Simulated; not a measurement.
## GdTl: parallel and opposed starts

Aim: find out whether GdTl carries moments, and which collinear order costs least.

Program: an electronic-structure code. Level of theory: PBEsol with U = 6 eV on Gd f; plane-wave spin-polarised DFT, collinear, default PAW files, self-consistent single point. Results are calculated unless marked as measured.

## 1. The structure

The structure is cubic, space group Pm-3m (No. 221). The conventional cell has a = 3.814 Å, b = 3.814 Å, c = 3.814 Å, α = 90.00°, β = 90.00°, γ = 90.00°. Nearest to Gd lie 8 Tl at 3.30 Å. Nearest to Tl lie 8 Gd at 3.30 Å. Farther neighbours are not listed.

As a file:

```cif
data_structure
_symmetry_space_group_name_H-M 'P 1'
_symmetry_Int_Tables_number 1
_cell_length_a 3.8136
_cell_length_b 3.8136
_cell_length_c 3.8136
_cell_angle_alpha 90.000
_cell_angle_beta 90.000
_cell_angle_gamma 90.000
_cell_volume 55.46
loop_
_atom_site_label
_atom_site_type_symbol
_atom_site_fract_x
_atom_site_fract_y
_atom_site_fract_z
_atom_site_occupancy
Gd1 Gd 0.00000 0.00000 0.00000 1
Tl2 Tl 0.50000 0.50000 0.50000 1
```

## 2. Run 1 (ferro +)

The first start has every moment pointing the same way.

input.yaml

```yaml
crystal:
  lattice:
    - [3.81356485, 0.0, 0.0]
    - [0.0, 3.81356485, 0.0]
    - [0.0, 0.0, 3.81356485]
  atoms:
    - { symbol: Gd, position: [0.0, 0.0, 0.0], spin: 7.0 }
    - { symbol: Tl, position: [0.5, 0.5, 0.5] }
magnetization:
  spin_polarized: true
kpoints:
  mp_grid: { grid: [10, 10, 10] }
hamiltonian:
  xc: pbesol
  hubbard:
    sites: [{ species: Gd, l: f, u_eff: 6.0 }]
    projectors: ortho-atomic
scf:
  occupations: { method: fermi_dirac, width: 0.1 }
  lower_state_search: "off"
checkpoint:
  write: ground.run
  compress: false
  write_wavefunctions: false
  write_every: 100000
```

Run with:

```
$ dft run input.yaml --threads 4 --pin off --max-ram 8192MiB --backend cpu --events-out ev --progress --plain --runs-dir out
```

Numbers of over 12 decimals in the logs are rounded to 6 here.

Output:

```text
Engine: dft, aarch64-unknown-linux-gnu
Pseudopotentials: kind: paw
Pseudopotential: Gd, paw, valence charge 18, recommended cutoff 420 eV (normal), Gd.paw
Pseudopotential: Tl, paw, valence charge 13, recommended cutoff 420 eV (normal), Tl.paw
Functional definition: PBEsol
  exchange = pbesol_x
  correlation = pbesol_c
Crystal: 2 atoms, lattice volume = 55.462 Å³
Basis set: ecut = 420 eV, 1045 PW (Γ)
Bands: 23, of which v1, the nominal top of the filled ones, is band 16 counted from 1 (15 counted from 0)
Symmetry: 48 space group operations
Space group: Pm-3m (ITA 221), of the structure as read, at distance tolerance 3.8e-5 Å
Magnetic group: BNS 221.92 (UNI 1594), of the structure as read, at distance tolerance 3.8e-5 Å
k-points: 56 of 1000
Non-local potential: Gd, projectors of the file, l = 0: 3, l = 1: 2, l = 2: 2, l = 3: 3
Non-local potential: Tl, projectors of the file, l = 0: 2, l = 1: 2, l = 2: 2, l = 3: 1
PAW form: soft (Blöchl's): semilocal exchange-correlation on the pseudo side does not see the compensation charge
PAW frozen core: Gd, regenerated for the run's functional, and the local potential with it (the file was generated under x = pbe(κ = 0.804, μ = 0.219515), c = pbe(β = 0.066725))
PAW frozen core: Tl, regenerated for the run's functional, and the local potential with it (the file was generated under x = pbe(κ = 0.804, μ = 0.219515), c = pbe(β = 0.066725))
PAW one-centre angular grid: Gd, 590 points (default); XC on 64 Gauss nodes
PAW one-centre angular grid: Tl, 590 points (default); XC on 64 Gauss nodes
Initial density: superposition of atomic densities (chi_scale 0.1, normalization cell)
Starting moments: Σ|m| = 7 μB on 1 of 2 sites
Initial wavefunctions: pseudopotential atomic-orbital guess
Functional: x = pbesol(κ = 0.804, μ = 0.123457), c = pbesol(β = 0.046)
SCF iter   1: F=—  HF=-20522.053538 eV  |F-HF|=—  |Δ(HF+E_count)|=         —  Δρ=2.32e-1 (↑1.84e-1 ↓2.32e-1)  dr2=1.57e0  dr2_m=2.19e1  M=7.847 μB ∫|m|=7.863 μB  β_m=1.00  ethr=3.10e-3  ⟨swp⟩=5.8  Hψ=11296  notcnv=0
preconditioner: auto → Kerker (q_TF=auto, 2.476 Å⁻¹)  [metal: Δε(μ)=0.018 eV  Ē_g=13.018 eV  σ=0.100 eV  W_gap=0.04  n_scr=18 (ndim 8)  ℏωp=26.9 eV  f_vac=0.000  D(μ)=1.76/eV (n_scr^D=18)]
spin=Collinear: Kerker preconditioning applied to the charge; magnetization (m = ρ↑ − ρ↓) channel mixes plain (no charge-response kernel on spin).
SCF iter   2: F=—  HF=-20517.994355 eV  |F-HF|=—  |Δ(HF+E_count)|=    4.06e0  Δρ=3.23e-2 (↑1.05e-2 ↓3.23e-2)  dr2=6.86e-1  dr2_m=1.34e-1  M=7.602 μB ∫|m|=7.640 μB  β_m=0.30  ethr=3.10e-3  ⟨swp⟩=2.5  Hψ=6286  notcnv=0  defer=88
SCF iter   3: F=—  HF=-20521.524482 eV  |F-HF|=—  |Δ(HF+E_count)|=    3.53e0  Δρ=1.57e-2 (↑1.55e-2 ↓1.57e-2)  dr2=4.69e-2  dr2_m=1.14e-1  M=7.582 μB ∫|m|=7.620 μB  β_m=0.30  ethr=2.21e-3  ⟨swp⟩=2.6  Hψ=5223  notcnv=0  defer=88
SCF iter   4: F=—  HF=-20523.001395 eV  |F-HF|=—  |Δ(HF+E_count)|=    1.48e0  Δρ=1.03e-2 (↑1.03e-2 ↓9.81e-3)  dr2=1.61e-2  dr2_m=4.90e-2  M=7.555 μB ∫|m|=7.595 μB  β_m=0.30  ethr=1.51e-4  ⟨swp⟩=2.8  Hψ=6057  notcnv=0  defer=69
SCF iter   5: F=—  HF=-20523.709102 eV  |F-HF|=—  |Δ(HF+E_count)|=   7.08e-1  Δρ=8.66e-3 (↑8.66e-3 ↓5.71e-3)  dr2=5.11e-3  dr2_m=2.55e-2  M=7.541 μB ∫|m|=7.582 μB  β_m=0.30  ethr=5.19e-5  ⟨swp⟩=2.5  Hψ=5122  notcnv=0  defer=69
SCF iter   6: F=—  HF=-20524.037636 eV  |F-HF|=—  |Δ(HF+E_count)|=   3.29e-1  Δρ=6.16e-3 (↑6.16e-3 ↓3.79e-3)  dr2=1.88e-3  dr2_m=1.25e-2  M=7.526 μB ∫|m|=7.569 μB  β_m=0.30  ethr=1.65e-5  ⟨swp⟩=2.0  Hψ=5090  notcnv=0  defer=69
Mixer restart at iter 6: flushing history
spin-set hold released at iteration 6 (site moments contracting): the magnetisation degrees of freedom join the quasi-Newton model from the next iteration; the mixer history was flushed
SCF iter   7: F=—  HF=-20524.201715 eV  |F-HF|=—  |Δ(HF+E_count)|=   1.64e-1  Δρ=4.49e-3 (↑4.49e-3 ↓2.31e-3)  dr2=1.80e-3  dr2_m=5.76e-3  M=7.511 μB ∫|m|=7.555 μB  β_m=0.65  ethr=6.05e-6  ⟨swp⟩=2.0  Hψ=4688  notcnv=0  defer=63
SCF iter   8: F=—  HF=-20524.365517 eV  |F-HF|=—  |Δ(HF+E_count)|=   1.64e-1  Δρ=1.20e-3 (↑1.20e-3 ↓4.42e-4)  dr2=4.18e-4  dr2_m=3.27e-4  M=7.462 μB ∫|m|=7.512 μB  β_m=0.59  ethr=5.82e-6  ⟨swp⟩=2.5  Hψ=5207  notcnv=0  defer=63
SCF iter   9: F=—  HF=-20524.365183 eV  |F-HF|=—  |Δ(HF+E_count)|=   3.34e-4  Δρ=3.25e-4 (↑3.25e-4 ↓2.98e-4)  dr2=3.13e-5  dr2_m=4.54e-5  M=7.460 μB ∫|m|=7.510 μB  β_m=0.70  ethr=1.35e-6  ⟨swp⟩=2.1  Hψ=4849  notcnv=0  defer=59
SCF iter  10: F=—  HF=-20524.365276 eV  |F-HF|=—  |Δ(HF+E_count)|=   9.37e-5  Δρ=1.79e-4 (↑1.79e-4 ↓1.06e-4)  dr2=1.84e-5  dr2_m=9.01e-6  M=7.456 μB ∫|m|=7.506 μB  β_m=0.85  ethr=1.01e-7  ⟨swp⟩=2.0  Hψ=4501  notcnv=0  defer=59
SCF iter  11: F=—  HF=-20524.365295 eV  |F-HF|=—  |Δ(HF+E_count)|=   1.92e-5  Δρ=3.74e-5 (↑3.74e-5 ↓2.33e-5)  dr2=2.35e-6  dr2_m=2.80e-7  M=7.452 μB ∫|m|=7.503 μB  β_m=0.93  ethr=5.92e-8  ⟨swp⟩=2.0  Hψ=4339  notcnv=0  defer=59
SCF iter  12: F=—  HF=-20524.365296 eV  |F-HF|=—  |Δ(HF+E_count)|=   5.51e-7  Δρ=7.36e-6 (↑7.36e-6 ↓5.22e-6)  dr2=1.01e-7  dr2_m=8.76e-9  M=7.451 μB ∫|m|=7.502 μB  β_m=0.96  ethr=7.57e-9  ⟨swp⟩=2.4  Hψ=4299  notcnv=0  defer=59
SCF iter  13: F=-20524.365296 eV  HF=-20524.365296 eV  |F-HF|=5.89e-10  |Δ(HF+E_count)|=   1.14e-8  Δρ=1.20e-6 (↑1.20e-6 ↓9.70e-7)  dr2=3.35e-9  dr2_m=7.34e-11  M=7.451 μB ∫|m|=7.502 μB  ethr=3.23e-10  ⟨swp⟩=3.0  Hψ=5582  notcnv=0
SCF 1 converged in 13 iterations: F = -20524.365296 eV  dr2 = 3.35e-9
  greatest PAW one-centre occupation: 0.998 electrons in one spin orbital (limit 2), on the Gd atom at site 0 (counted from 0), in its partial waves of l = 0
SCF converged after 13 iterations
Magnetization: 7.4513 μB (19.2256 up, 11.7744 down)
Absolute magnetization: 7.5017 μB (∫|ρ↑−ρ↓|, with the PAW one-centre terms)
Spin contamination: 0.0217 ħ² per cell (⟨S²⟩ above its minimum at these occupations)
Per-site moments (μB) at R_I (Å): [(7.261056, 1.362341), (-0.014723, 1.362341)]
Free energy (F): -20524.365296 eV
Harris-Foulkes:  -20524.365296 eV  (|F-HF|=5.89e-10)
Internal energy: -20524.313417 eV  (E = F + TS)
E sigma→0 (E₀):  -20524.339357 eV
Entropy (-TS):   -0.051879 eV (-25.939 meV/atom)
Fermi energy:    13.019458 eV
--- Per-component energies (eV) ---
  E_band       = -12.491445
  E_kinetic    = 740.486763
  E_local      = -2831.180292  (includes V_loc(G=0)·N_el)
  E_nonlocal   = 605.872777
  E_hartree    = 1134.309437
  E_xc         = -461.317702
  E_vxc        = -396.036703  (∫ρ·V_xc dr)
  E_hubbard    = 0.070968  (on-site DFT+U / exact-exchange correction)
  E_vhub       = -20.888075  (the Hubbard potential's part of the band-sum identity)
  E_paw        = -16363.853268  (= ΣΔE_a)
  E_vpaw       = -379.364921  (= ΣTr[D̂ρ^β])
  E_aug_tail   = 0.000034  (compensation charges beyond the density's cutoff)
  E_ewald      = -3349.401571
  E_core_change = 0.699436  (= ΣΔE_core)
  E_smearing   = -0.051879  (= −TS)
  E_closure    = -0.000000  (closes the sum)
  Σ components = -20524.365296   (vs F -20524.365296, Δ=0.00e0)
Occupation matrices written to <dir>
```

The job ended after 2.9 s (4 threads of Arm Neoverse V2, shared host; peak memory 0.43 GiB).

Site moment by atom:

```csv
atom,site moment (μB)
Gd1,7.26
Tl2,-0.01
```

The run ends ferromagnetic, with moments up to 7.26 μB.

## 3. Start 2: antiferro q=(1/2,1/2,1/2) +−

Wavevectors q are in fractions of the reciprocal vectors of the first cell as typed.

Now an order with opposed moments, at the same cutoff and smearing.

This order needs a doubled cell of 4 atoms.

input.yaml, the sections that differ from step 2:

```yaml
crystal:
  lattice:
    - [7.6271297, 0.0, 0.0]
    - [3.81356485, 3.81356485, 0.0]
    - [3.81356485, 0.0, 3.81356485]
  atoms:
    - { symbol: Gd, position: [0.0, 0.0, 0.0], spin: 7.0 }
    - { symbol: Gd, position: [0.5, 0.0, 0.0], spin: -7.0 }
    - { symbol: Tl, position: [0.75, 0.5, 0.5] }
    - { symbol: Tl, position: [0.25, 0.5, 0.5] }
kpoints:
  mp_grid: { grid: [5, 10, 10] }
output:
  write_density: true
  write_potential: true
  elf: true
  volumetric_format: npy
# magnetization, hamiltonian, scf, checkpoint: as in step 2
```

Output:

```text
[...]
Crystal: 4 atoms, lattice volume = 110.923 Å³
Basis set: ecut = 420 eV, 2109 PW (Γ)
Bands: 46, of which v1, the nominal top of the filled ones, is band 31 counted from 1 (30 counted from 0)
[... 1 set-up line as in the run before ...]
[...]
k-points: 28 of 500
[...]
Starting moments: Σ|m| = 14 μB on 2 of 4 sites
Starting magnetic order: antiferromagnet; a translation exchanges its spin sublattices: spin-degenerate at every k-point
[...]
SCF iter   1: F=—  HF=-41044.138638 eV  |F-HF|=—  |Δ(HF+E_count)|=         —  Δρ=2.10e-1 (↑2.10e-1 ↓2.10e-1)  dr2=3.20e0  dr2_m=4.40e1  M=0.000 μB ∫|m|=15.035 μB  β_m=1.00  ethr=3.10e-3  ⟨swp⟩=5.8  Hψ=4621  notcnv=0  defer=9
[...]
SCF iter  17: F=-41048.679568 eV  HF=-41048.679568 eV  |F-HF|=1.88e-8  |Δ(HF+E_count)|=   2.14e-8  Δρ=4.34e-6 (↑4.34e-6 ↓4.34e-6)  dr2=2.14e-8  dr2_m=1.52e-8  M=0.000 μB ∫|m|=14.620 μB  ethr=6.78e-11  ⟨swp⟩=1.0  Hψ=3614  notcnv=0
SCF 1 converged in 17 iterations: F = -41048.679568 eV  dr2 = 2.14e-8
[...]
SCF converged after 17 iterations
Magnetization: 0.0000 μB (31.0000 up, 31.0000 down)
Absolute magnetization: 14.6244 μB (∫|ρ↑−ρ↓|, with the PAW one-centre terms)
[...]
Per-site moments (μB) at R_I (Å): [(7.172777, 1.362341), (-7.172777, 1.362341), (-1.2903440203287584e-16, 1.362341), (9.22344524938287e-17, 1.362341)]
Free energy (F): -41048.679568 eV
[...]
Internal energy: -41048.581500 eV  (E = F + TS)
E sigma→0 (E₀):  -41048.630534 eV
Entropy (-TS):   -0.098068 eV (-24.517 meV/atom)
Fermi energy:    12.971045 eV
[...]
--- Band table (eV; the first three rows and the last of 56) ---
  k-point 0 ↑: bands = [... 27 lower, 10.4852, 10.4852, 10.4852, 12.7767, 12.7767, 15.3370, 15.3370, 15.3370, ... 11 higher]
  k-point 1 ↑: bands = [... 27 lower, 10.5883, 10.5883, 11.1742, 12.6619, 12.7913, 15.0800, 15.1709, 15.1709, ... 11 higher]
  k-point 2 ↑: bands = [... 27 lower, 10.8784, 10.8784, 11.9596, 12.5277, 12.8304, 14.5708, 14.6057, 14.6057, ... 11 higher]
  k-point 27 ↓: bands = [... 27 lower, 11.4350, 11.5493, 11.8955, 12.4412, 13.1720, 13.3878, 14.0085, 14.1681, ... 11 higher]
Occupation matrices written to <dir>
```

It took 4.3 s on 4 threads; peak memory 0.64 GiB; 16 s of CPU time.

Site moment by atom:

```
atom  site moment (μB)
 Gd1              7.17
 Gd2             -7.17
 Tl3              0.00
 Tl4              0.00
```

The run ends antiferromagnetic, with moments up to 7.17 μB, 12.8 meV an atom above the first run in free energy.

## 4. Run 3 (antiferro q=(0,0,1/2) +−)

A self-consistent run from these starting moments shows which magnetic state they lead to.

The cell is doubled to 4 atoms to hold this order.

This run holds the same structure in another cell (a 7.627 → 3.814 Å, b 5.393 → 3.814 Å, c 5.393 → 7.627 Å, α 60.0 → 90.0°, β 45.0 → 90.0°, γ 45.0 → 90.0°).

input.yaml, the sections that differ from step 3:

```yaml
crystal:
  lattice:
    - [3.81356485, 0.0, 0.0]
    - [0.0, 3.81356485, 0.0]
    - [0.0, 0.0, 7.6271297]
  atoms:
    - { symbol: Gd, position: [0.0, 0.0, 0.0], spin: 7.0 }
    - { symbol: Gd, position: [0.0, 0.0, 0.5], spin: -7.0 }
    - { symbol: Tl, position: [0.5, 0.5, 0.25] }
    - { symbol: Tl, position: [0.5, 0.5, 0.75] }
kpoints:
  mp_grid: { grid: [10, 10, 5] }
# magnetization, hamiltonian, scf, checkpoint: as in step 3
# output: removed
```

Output:

```text
[...]
Crystal: 4 atoms, lattice volume = 110.923 Å³
Basis set: ecut = 420 eV, 2153 PW (Γ)
Bands: 46, of which v1, the nominal top of the filled ones, is band 31 counted from 1 (30 counted from 0)
Symmetry: 16 space group operations
[...]
k-points: 63 of 500
[...]
Starting moments: Σ|m| = 14 μB on 2 of 4 sites
[...]
Per-site moments (μB) at R_I (Å): [(7.303362, 1.362341), (-7.303362, 1.362341), (-1.5323796361867919e-15, 1.362341), (1.6708520303469205e-15, 1.362341)]
Free energy (F): -41048.770869 eV
[...]
Internal energy: -41048.689444 eV  (E = F + TS)
E sigma→0 (E₀):  -41048.730157 eV
Entropy (-TS):   -0.081425 eV (-20.356 meV/atom)
Fermi energy:    12.955754 eV
[...]
Occupation matrices written to <dir>
[key lines of the parts left out:]
SCF converged after 12 iterations
Magnetization: 0.0000 μB (31.0000 up, 31.0000 down)
```

It took 5.9 s on 4 threads; peak memory 0.81 GiB.

Site moment by atom:

| atom | site moment (μB) |
| --- | --- |
| Gd1 | 7.30 |
| Gd2 | -7.30 |
| Tl3 | 0.00 |
| Tl4 | 0.00 |

The run ends antiferromagnetic, with moments up to 7.30 μB, 10.1 meV an atom below the first run in free energy.

## 5. Run 4 (antiferro q=(0,1/2,1/2) +−)

A self-consistent run from these starting moments shows which magnetic state they lead to.

This order needs a doubled cell of 4 atoms.

This run holds the same structure in another cell (b 3.814 → 7.627 Å, c 7.627 → 5.393 Å, α 90.0 → 45.0°).

input.yaml, the sections that differ from step 4:

```yaml
crystal:
  lattice:
    - [3.81356485, 0.0, 0.0]
    - [0.0, 7.6271297, 0.0]
    - [0.0, 3.81356485, 3.81356485]
  atoms:
    - { symbol: Gd, position: [0.0, 0.0, 0.0], spin: 7.0 }
    - { symbol: Gd, position: [0.0, 0.5, 0.0], spin: -7.0 }
    - { symbol: Tl, position: [0.5, 0.0, 0.5] }
    - { symbol: Tl, position: [0.5, 0.5, 0.5] }
kpoints:
  mp_grid: { grid: [10, 5, 10] }
# magnetization, hamiltonian, scf, checkpoint: as in step 4
```

Output:

```text
[...]
Crystal: 4 atoms, lattice volume = 110.923 Å³
Basis set: ecut = 420 eV, 2137 PW (Γ)
Bands: 46, of which v1, the nominal top of the filled ones, is band 31 counted from 1 (30 counted from 0)
[... 1 set-up line as in the run before ...]
[...]
k-points: 72 of 500
[...]
Starting moments: Σ|m| = 14 μB on 2 of 4 sites
[...]
Per-site moments (μB) at R_I (Å): [(7.243900, 1.362341), (-7.243900, 1.362341), (-1.0604595137160233e-15, 1.362341), (1.3901143610864017e-15, 1.362341)]
Free energy (F): -41048.716792 eV
[...]
Internal energy: -41048.628356 eV  (E = F + TS)
E sigma→0 (E₀):  -41048.672574 eV
Entropy (-TS):   -0.088436 eV (-22.109 meV/atom)
Fermi energy:    12.960022 eV
[...]
Occupation matrices written to <dir>
[key lines of the parts left out:]
SCF converged after 17 iterations
Magnetization: 0.0000 μB (31.0000 up, 31.0000 down)
```

Run time: 9.7 s. Hardware: 4 threads; peak memory 0.88 GiB; 37 s of CPU time.

The run ends antiferromagnetic, with moments up to 7.24 μB, 3.45 meV an atom above the first run in free energy.

## 6. Energies of the orders

Lowest of the starts tried; no proof of the ground state. Ranking, by row:

```csv
typed order,final state,order kept,energy over the lowest (meV an atom),energy (meV a magnetic atom),largest moment (μB),net moment (μB a cell),atoms
"antiferro q=(0,0,1/2) +-",antiferromagnetic,yes,0,0,7.303,0,4
ferro +,ferromagnetic,yes,10.07,20.14,7.261,7.451,2
"antiferro q=(0,1/2,1/2) +-",antiferromagnetic,yes,13.52,27.04,7.244,0,4
"antiferro q=(1/2,1/2,1/2) +-",antiferromagnetic,yes,22.82,45.65,7.173,0,4
```

## 7. Check by the couplings

Couplings from a run on the lowest state (constrained moments), the nearest shells, then any above a tenth of the largest J:

| pair | distance (Å) | mean J (meV) | range within the shell (meV) |
| --- | --- | --- | --- |
| Gd–Gd | 3.81 | 3.34 | 1.6 |
| Gd–Gd | 5.39 | -1.25 | 0.21 |
| Gd–Gd | 6.61 | -1.01 | 0 |
| Gd–Gd | 7.63 | 0.452 | 0.094 |
| Gd–Gd | 8.53 | -0.119 | 0.025 |
| Gd–Gd | 9.34 | 0.0581 | 0.025 |

With E = −Σ J e·e over ordered pairs, summed pair by pair out to 10.79 Å, the orders cost (meV a magnetic atom):

```csv
typed order,self-consistent,from the couplings
"antiferro q=(0,0,1/2) +-",0.0,0.0
ferro +,20.1,17.7
"antiferro q=(0,1/2,1/2) +-",27.0,24.2
"antiferro q=(1/2,1/2,1/2) +-",45.7,35.9
```

## 8. What came out

- lowest state found: antiferromagnetic (typed antiferro q=(0,0,1/2) +−)
- largest site moment in that state: 7.30 μB
- net moment a cell in that state: 0 μB
- next state: ferromagnetic, 20.1 meV a magnetic atom higher

What this shows: Of the runs that finished, the antiferromagnetic state from the start «antiferro q=(0,0,1/2) +−» lies lowest, with moments up to 7.30 μB, 20 meV a magnetic atom below the next, a ferromagnetic state. The moments on Gd change by no more than 2 % between the orders, so they keep their size. A coupling run on the lowest state with moments reads a negative rotation (-15 meV a cell at q = (0.00, -0.50, 0.00) of its cell, a point of a coarse mesh), so another order, collinear or not, may lie lower; for orders in the ranking the self-consistent energies outweigh this reading. The couplings rank the orders as the self-consistent runs do; the largest miss is 9.78 meV, on an order at 45.7 meV. These are free energies at a smearing of 0.1 eV; extrapolated to zero width the step to the next state is 25.7 meV a magnetic atom.

To bear in mind: Only free energies at a smearing of 0.1 eV are compared; with states at the Fermi level the differences shift at zero width. Only 4 distinct collinear end states were compared; further patterns, canted and longer-period orders are not in the ranking. The cell is a computed entry of a database, at its computed volume; whether it is the phase that this substance takes at low temperature was not checked, so the results belong to this structure alone. The program's own search for lower states was off in the run that this rests on. The 4f shell is half filled, so it carries no orbital moment to first order.

[Logs and program files are shortened in this print: banners, set-up blocks, solver, clock and traceback lines can be left out without a mark of their own.]

[Logs are printed without paths, hosts, clocks, repeated set-up lines and the standing remarks that a program may print on its own settings, such as how far it seeks lower states.]

[Hosts, paths, dates, database ids (printed as entryN), source tags and the programs' standing remarks are cut or masked in the printed files.]

[Where a cell is said to come from a database of computed structures, the database is the Materials Project.]
